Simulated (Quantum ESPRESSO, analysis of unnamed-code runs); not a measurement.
# A hop of O in SnO2 (P4_2/mnm), charge 0 (Quantum ESPRESSO), part 3 of 3

Wanted: path and barrier of a jump of O in SnO2 (P4_2/mnm) at charge 0. The case: V_O hop (2.6 Å), in a cell of 72 host atoms with 1 O taken out.

Quantum ESPRESSO 7.5; Quantum ESPRESSO plane-wave DFT, PBEsol, GBRV 1.5 PBEsol potentials; nudged elastic band between two relaxed defect structures.

So far: Starting point; Relaxation of the start point, charge 0; Relaxation of the end point, charge 0.

### Step 4. Nudged elastic band, charge 0

3 movable images are laid between the ends by interpolation. Each image feels the true force across the path and a spring force along it. The highest image is set to climb to the top of the path.

This step: Quantum ESPRESSO plane-wave DFT, PBEsol, GBRV 1.5 PBEsol potentials; nudged elastic band between two relaxed defect structures.

Contents of neb.in:

```
BEGIN
BEGIN_PATH_INPUT
&PATH
  restart_mode = 'from_scratch'
  string_method = 'neb'
  nstep_path = 45
  ds = 1.5
  opt_scheme = 'broyden'
  num_of_images = 5
  k_max = 0.3
  k_min = 0.2
  CI_scheme = 'auto'
  path_thr = 0.06
/
END_PATH_INPUT
BEGIN_ENGINE_INPUT
&CONTROL
  prefix = 'pwscf'
  outdir = './tmp'
  pseudo_dir = './pseudo'
  disk_io = 'low'
/
&SYSTEM
  ibrav = 0
  nat = 71
  ntyp = 2
  ecutwfc = 36
  ecutrho = 288
  nbnd = 313
  occupations = 'fixed'
  nosym = .true.
/
&ELECTRONS
  conv_thr = 7d-08
  electron_maxstep = 100
  mixing_beta = 0.5
/
ATOMIC_SPECIES
Sn   118.7100 sn_pbesol_v1.4.uspp.F.UPF
O     15.9990 o_pbesol_v1.2.uspp.F.UPF
CELL_PARAMETERS angstrom
   9.5066964961    0.0000000000    0.0000000000
   0.0000000000    9.5066964961    0.0000000000
   0.0000000000    0.0000000000    9.6255699527
BEGIN_POSITIONS
FIRST_IMAGE
ATOMIC_POSITIONS crystal
Sn     0.2483945620    0.2504547455    0.1662432458
Sn     0.0032655158   -0.0039169277   -0.0000939267
O      0.0961808957    0.4035851637    0.1664320168
O      0.4003175814    0.0962576003    0.1682133317
O      0.1527257672    0.1516753010   -0.0001147366
O      0.3469353635    0.3467053785   -0.0000846809
Sn     0.2475774638    0.2482955579    0.4999164792
Sn    -0.0038786133    0.0033063946    0.3318229294
O      0.0936320964    0.3999499766    0.4998940502
O      0.4003152577    0.0954094403    0.4999198010
O      0.1516248094    0.1532954939    0.3329107312
O      0.3440161114    0.3526012860    0.3360716570
Sn     0.2484455453    0.2504590792    0.8335626250
Sn    -0.0039155055    0.0033447929    0.6679307775
O      0.0963071787    0.4036813113    0.8334283539
O      0.4003745988    0.0963017765    0.8315002306
O      0.1516239645    0.1532761715    0.6669641750
O      0.3439270387    0.3526365095    0.6637662545
Sn     0.2505413344    0.7489026244    0.1669174023
Sn    -0.0016145960    0.5013719040   -0.0000654076
O      0.0982047138    0.9015767965    0.1700401483
O      0.4033095142    0.5959781884    0.1670384507
O      0.1530623473    0.6526716673   -0.0000260736
O      0.3468614638    0.8461877460   -0.0000637721
Sn     0.2388173695    0.7606999047    0.4999160566
Sn    -0.0007910355    0.4987053606    0.3335367151
O      0.0915504268    0.9080756959    0.4998395851
O      0.1609896799    0.6460160165    0.3372764380
O      0.3537958124    0.8381287104    0.3372998973
Sn     0.2505858765    0.7487859281    0.8329502642
Sn    -0.0008591579    0.4987866173    0.6663204639
O      0.0981408113    0.9013938529    0.8297992429
O      0.4032710496    0.5959012069    0.8328922317
O      0.1611067543    0.6458763101    0.6624596403
O      0.3537405058    0.8381573249    0.6625204852
Sn     0.7514888699    0.2478846637    0.1652287434
Sn     0.4981030111    0.0009006790   -0.0001663781
O      0.5988090857    0.4007837206    0.1624407793
O      0.9031066532    0.0960693802    0.1642757033
O      0.6521481082    0.1522437612   -0.0000707061
O      0.8472848743    0.3470826885   -0.0001551688
Sn     0.7490089945    0.2504334872    0.4998701528
Sn     0.5006498979    0.0003234719    0.3334627821
O      0.5914447912    0.4081372890    0.4998453188
O      0.9004392716    0.0986471160    0.4998917952
O      0.6497771756    0.1569592677    0.3330119923
O      0.8426782950    0.3494198040    0.3329059651
Sn     0.7515246345    0.2478733032    0.8345036837
Sn     0.5006529121    0.0002772113    0.6663083880
O      0.5987155744    0.4006777220    0.8373144950
O      0.9031342633    0.0960325021    0.8355255506
O      0.6497819599    0.1568966437    0.6667591990
O      0.8427891918    0.3493107631    0.6667751914
Sn     0.7489408755    0.7509854198    0.1662650728
Sn     0.4989060594    0.5005072271   -0.0000674199
O      0.5961106763    0.9034710901    0.1663669907
O      0.9028415906    0.5988335874    0.1683736043
O      0.6525141846    0.6526674390   -0.0001285561
O      0.8480021117    0.8463023927   -0.0001726404
Sn     0.7510469478    0.7518386794    0.4998783272
Sn     0.5059089407    0.4935230898    0.3249249835
O      0.5997358947    0.9061000089    0.4999101624
O      0.9036727038    0.5988203310    0.4999785968
O      0.6465774947    0.6556243712    0.3360468329
O      0.8464212866    0.8475269973    0.3328070202
Sn     0.7489927226    0.7509252468    0.8334881976
Sn     0.5058353844    0.4935096134    0.6748372682
O      0.5960056864    0.9033359099    0.8333163781
O      0.9028712599    0.5987370106    0.8314589342
O      0.6466712367    0.6554745386    0.6637481184
O      0.8464267330    0.8474746224    0.6669662645
INTERMEDIATE_IMAGE
ATOMIC_POSITIONS crystal
Sn     0.2486405376    0.2501958227    0.1662290177
Sn     0.0012401698   -0.0018814258   -0.0000911234
[... 69 atom lines left out ...]
INTERMEDIATE_IMAGE
ATOMIC_POSITIONS crystal
Sn     0.2488839239    0.2499445703    0.1662231975
Sn    -0.0006711299    0.0000396291   -0.0000912200
[... 69 atom lines left out ...]
INTERMEDIATE_IMAGE
ATOMIC_POSITIONS crystal
Sn     0.2491442258    0.2497129781    0.1662326865
Sn    -0.0026027293    0.0019809643   -0.0000941385
[... 69 atom lines left out ...]
LAST_IMAGE
ATOMIC_POSITIONS crystal
Sn     0.2494137632    0.2494780443    0.1662508874
Sn    -0.0046278260    0.0040162868   -0.0000999547
[... 4 atom lines left out ...]
Sn     0.2473059516    0.2483592636    0.4998959654
[... 4 atom lines left out ...]
O      0.3516764434    0.3447501485    0.3360854837
[... 5 atom lines left out ...]
O      0.3516891927    0.3447490347    0.6637111103
[... 3 atom lines left out ...]
O      0.3997658824    0.5995024282    0.1625673558
[... 10 atom lines left out ...]
O      0.3997637382    0.5994860532    0.8372338692
[... 8 atom lines left out ...]
Sn     0.7596288211    0.2397571612    0.4999005239
[... 1 atom line left out ...]
O      0.4071057215    0.5921609055    0.4998733958
[... 15 atom lines left out ...]
Sn     0.7510432805    0.7520987848    0.4999062343
Sn     0.4926135961    0.5067598883    0.3249854145
[... 2 atom lines left out ...]
O      0.6545397421    0.6478017985    0.3360794288
[... 2 atom lines left out ...]
Sn     0.4925970511    0.5067764468    0.6748009234
[... 2 atom lines left out ...]
O      0.6545252342    0.6478281124    0.6636990579
O      0.8467614433    0.8472900085    0.6670059178
END_POSITIONS
K_POINTS gamma
END_ENGINE_INPUT
END
```

Run with:

```bash
> OMP_NUM_THREADS=1 mpirun -n 4 neb.x -ni 2 -inp neb.in > neb.out
```

What it wrote:

```text
[shortened: banners, details of potentials and solvers, and blank lines are left out]
[banner, memory and clock lines left out]
     path-images division:  nimage    =       2
     initial path length           =  4.7982 bohr
     initial inter-image distance  =  1.1995 bohr
     string_method                 =    neb
     restart_mode                  =    from_scratch
     opt_scheme                    =    broyden
     num_of_images                 =    5
     nstep_path                    =    45
     CI_scheme                     =    auto
     first_last_opt                =    F
     use_freezing                  =    F
     ds                            =    1.5000 a.u.
     k_max                         =    0.3000 a.u.
     k_min                         =    0.2000 a.u.
     path_thr                      =    0.0600 eV / A
     ------------------------------ iteration   1 ------------------------------
     activation energy (->) =   2.782530 eV
     activation energy (<-) =   2.782788 eV
     image        energy (eV)        error (eV/A)        frozen
         1     -72524.1200661            0.017651            T
         2     -72522.6704965            4.471872            F
         3     -72521.3375365            7.663531            F
         4     -72522.6684815            4.485625            F
         5     -72524.1203243            0.011810            T
     climbing image =  3
     path length          =  4.798 bohr
     inter-image distance =  1.200 bohr
     ------------------------------ iteration   2 ------------------------------
     activation energy (->) =   2.225103 eV
     activation energy (<-) =   2.225361 eV
     image        energy (eV)        error (eV/A)        frozen
         1     -72524.1200661            0.017651            T
         2     -72522.9688390            1.147927            F
         3     -72521.8949628            4.308339            F
         4     -72522.9678867            1.141231            F
         5     -72524.1203243            0.011810            T
     climbing image =  3
     path length          =  4.941 bohr
[...]
------------------------------ iteration   3 ------------------------------
     activation energy (->) =   1.813396 eV
     activation energy (<-) =   1.813654 eV
     image        energy (eV)        error (eV/A)        frozen
         1     -72524.1200661            0.017651            T
         2     -72523.0451618            0.494830            F
         3     -72522.3066703            1.890418            F
         4     -72523.0446881            0.489262            F
         5     -72524.1203243            0.011810            T
     climbing image =  3
     path length          =  4.899 bohr
[...]
------------------------------ iteration   4 ------------------------------
     activation energy (->) =   1.696640 eV
     activation energy (<-) =   1.696898 eV
     image        energy (eV)        error (eV/A)        frozen
         1     -72524.1200661            0.017651            T
         2     -72523.0797338            0.561151            F
         3     -72522.4234263            0.308181            F
         4     -72523.0793408            0.545196            F
         5     -72524.1203243            0.011810            T
     climbing image =  3
     path length          =  4.949 bohr
[...]
------------------------------ iteration   5 ------------------------------
     activation energy (->) =   1.651586 eV
     activation energy (<-) =   1.651844 eV
     image        energy (eV)        error (eV/A)        frozen
         1     -72524.1200661            0.017651            T
         2     -72523.1090245            0.595829            F
         3     -72522.4684804            0.536595            F
         4     -72523.1085937            0.561527            F
         5     -72524.1203243            0.011810            T
     climbing image =  3
     path length          =  5.034 bohr
[...]
------------------------------ iteration   6 ------------------------------
     activation energy (->) =   1.637920 eV
     activation energy (<-) =   1.638178 eV
     image        energy (eV)        error (eV/A)        frozen
         1     -72524.1200661            0.017651            T
         2     -72523.1350162            0.229989            F
         3     -72522.4821463            0.402757            F
         4     -72523.1341478            0.207605            F
         5     -72524.1203243            0.011810            T
     climbing image =  3
     path length          =  5.053 bohr
[...]
------------------------------ iteration   7 ------------------------------
     activation energy (->) =   1.625966 eV
     activation energy (<-) =   1.626225 eV
     image        energy (eV)        error (eV/A)        frozen
         1     -72524.1200661            0.017651            T
         2     -72523.1471365            0.156580            F
         3     -72522.4940998            0.155423            F
         4     -72523.1460620            0.128850            F
         5     -72524.1203243            0.011810            T
     climbing image =  3
     path length          =  5.077 bohr
[...]
------------------------------ iteration   8 ------------------------------
     activation energy (->) =   1.611172 eV
     activation energy (<-) =   1.611430 eV
     image        energy (eV)        error (eV/A)        frozen
         1     -72524.1200661            0.017651            T
         2     -72523.1720694            0.097343            F
         3     -72522.5088946            0.172318            F
         4     -72523.1706998            0.059645            F
         5     -72524.1203243            0.011810            T
     climbing image =  3
     path length          =  5.152 bohr
[...]
------------------------------ iteration   9 ------------------------------
     activation energy (->) =   1.609138 eV
     activation energy (<-) =   1.609396 eV
     image        energy (eV)        error (eV/A)        frozen
         1     -72524.1200661            0.017651            T
         2     -72523.1741346            0.065824            F
         3     -72522.5109278            0.099182            F
         4     -72523.1726342            0.043793            F
         5     -72524.1203243            0.011810            T
     climbing image =  3
     path length          =  5.150 bohr
[...]
------------------------------ iteration  10 ------------------------------
     activation energy (->) =   1.680721 eV
     activation energy (<-) =   1.680979 eV
     image        energy (eV)        error (eV/A)        frozen
         1     -72524.1200661            0.017651            T
         2     -72523.1805259            0.895968            F
         3     -72522.4393451            2.464015            F
         4     -72523.1844497            0.321441            F
         5     -72524.1203243            0.011810            T
     climbing image =  3
     path length          =  5.333 bohr
[...]
------------------------------ iteration  11 ------------------------------
     activation energy (->) =   1.843677 eV
     activation energy (<-) =   1.843935 eV
     image        energy (eV)        error (eV/A)        frozen
         1     -72524.1200661            0.017651            T
         2     -72523.1397333            0.714137            F
         3     -72522.2763888            3.792943            F
         4     -72523.1312286            0.391752            F
         5     -72524.1203243            0.011810            T
     climbing image =  3
     path length          =  5.712 bohr
[...]
------------------------------ iteration  12 ------------------------------
     activation energy (->) =   1.622425 eV
     activation energy (<-) =   1.622684 eV
     image        energy (eV)        error (eV/A)        frozen
         1     -72524.1200661            0.017651            T
         2     -72523.1999347            0.197524            F
         3     -72522.4976406            0.790991            F
         4     -72523.1946252            0.094086            F
         5     -72524.1203243            0.011810            T
     climbing image =  3
     path length          =  5.360 bohr
[...]
------------------------------ iteration  13 ------------------------------
     activation energy (->) =   1.605321 eV
     activation energy (<-) =   1.605579 eV
     image        energy (eV)        error (eV/A)        frozen
         1     -72524.1200661            0.017651            T
         2     -72523.1971333            0.040322            F
         3     -72522.5147455            0.292223            F
         4     -72523.1954982            0.051520            F
         5     -72524.1203243            0.011810            T
     climbing image =  3
     path length          =  5.266 bohr
[...]
------------------------------ iteration  14 ------------------------------
     activation energy (->) =   1.604844 eV
     activation energy (<-) =   1.605102 eV
     image        energy (eV)        error (eV/A)        frozen
         1     -72524.1200661            0.017651            T
         2     -72523.1990887            0.041506            F
         3     -72522.5152220            0.276293            F
         4     -72523.1974588            0.051693            F
         5     -72524.1203243            0.011810            T
     climbing image =  3
     path length          =  5.268 bohr
[...]
------------------------------ iteration  15 ------------------------------
     activation energy (->) =   1.603820 eV
     activation energy (<-) =   1.604078 eV
     image        energy (eV)        error (eV/A)        frozen
         1     -72524.1200661            0.017651            T
         2     -72523.1997788            0.036217            F
         3     -72522.5162464            0.204662            F
         4     -72523.1981445            0.039600            F
         5     -72524.1203243            0.011810            T
     climbing image =  3
     path length          =  5.264 bohr
[...]
------------------------------ iteration  16 ------------------------------
     activation energy (->) =   1.602467 eV
     activation energy (<-) =   1.602725 eV
     image        energy (eV)        error (eV/A)        frozen
         1     -72524.1200661            0.017651            T
         2     -72523.2013442            0.084908            F
         3     -72522.5175991            0.286002            F
         4     -72523.1994964            0.064554            F
         5     -72524.1203243            0.011810            T
     climbing image =  3
     path length          =  5.244 bohr
[...]
------------------------------ iteration  17 ------------------------------
     activation energy (->) =   1.602071 eV
     activation energy (<-) =   1.602329 eV
     image        energy (eV)        error (eV/A)        frozen
         1     -72524.1200661            0.017651            T
         2     -72523.2000681            0.103806            F
         3     -72522.5179954            0.317844            F
         4     -72523.1975330            0.086746            F
         5     -72524.1203243            0.011810            T
     climbing image =  3
     path length          =  5.231 bohr
[...]
------------------------------ iteration  18 ------------------------------
     activation energy (->) =   1.601242 eV
     activation energy (<-) =   1.601501 eV
     image        energy (eV)        error (eV/A)        frozen
         1     -72524.1200661            0.017651            T
         2     -72523.1999053            0.014405            F
         3     -72522.5188237            0.012793            F
         4     -72523.1974614            0.015174            F
         5     -72524.1203243            0.011810            T
     climbing image =  3
     path length          =  5.236 bohr
     inter-image distance =  1.309 bohr
     neb: convergence achieved in  18 iterations
```

Images along the path:

| image | path (Å) | energy (eV) | O44: x, y, z (Å) |
| --- | --- | --- | --- |
| 0 | 0.000 | 0.0000 | 5.623, 3.880, 4.811 |
| 1 | 0.761 | 0.9202 | 5.172, 4.329, 4.812 |
| 2 | 1.387 | 1.6012 | 4.746, 4.755, 4.811 |
| 3 | 2.012 | 0.9226 | 4.321, 5.180, 4.812 |
| 4 | 2.771 | -0.0003 | 3.870, 5.629, 4.812 |

Numbers from this step:

```
barrier forward  : 1.601 eV
barrier backward : 1.602 eV
end less start   : -2.58e-4 eV
hop length       : 2.476 Å
```

The band met its tolerance of 0.06 eV/Å after 18 iterations, with image 2 on top (the start counts as 0). O44, which moves farthest between the ends, has 3 Sn at 2.04 to 2.12 Å nearest at the start and 2 Sn at 1.86 Å at the top.

### Step 5. Results

- barrier forward: 1.60 eV
- barrier backward: 1.60 eV
- end less start: 0.00 eV
- hop length: 2.48 Å
- band iterations, as the log counts them: 18

**Reading.** The top of the band lies 1.60 eV above the start and 1.60 eV above the end, which are alike in energy and neighbours. With an assumed prefactor of 1e13 per second it gives one hop a second along this one path at about 620 K; whether such hops link up through the crystal wasn't checked. At the top O44 stands 1.86 Å from its nearest Sn, 0.18 Å closer than at the start. The order of the top as a saddle was not checked for all atoms, so a bent path could be lower. What this leaves open: sampling at the zone centre alone can move energies of charged and open-shell states by tenths of an eV or more in cells of this size; spin–orbit coupling, which can matter with heavy atoms, is left out. The cutoff of 36 Ry is under the 40 Ry advised for these potentials.

[Logs are printed without paths, hosts, clocks, repeated set-up lines and the standing remarks that a program may print on its own settings, such as how far it seeks lower states.]

[Hosts, paths, dates, database ids (printed as entryN), source tags and the programs' standing remarks are cut or masked in the printed files.]
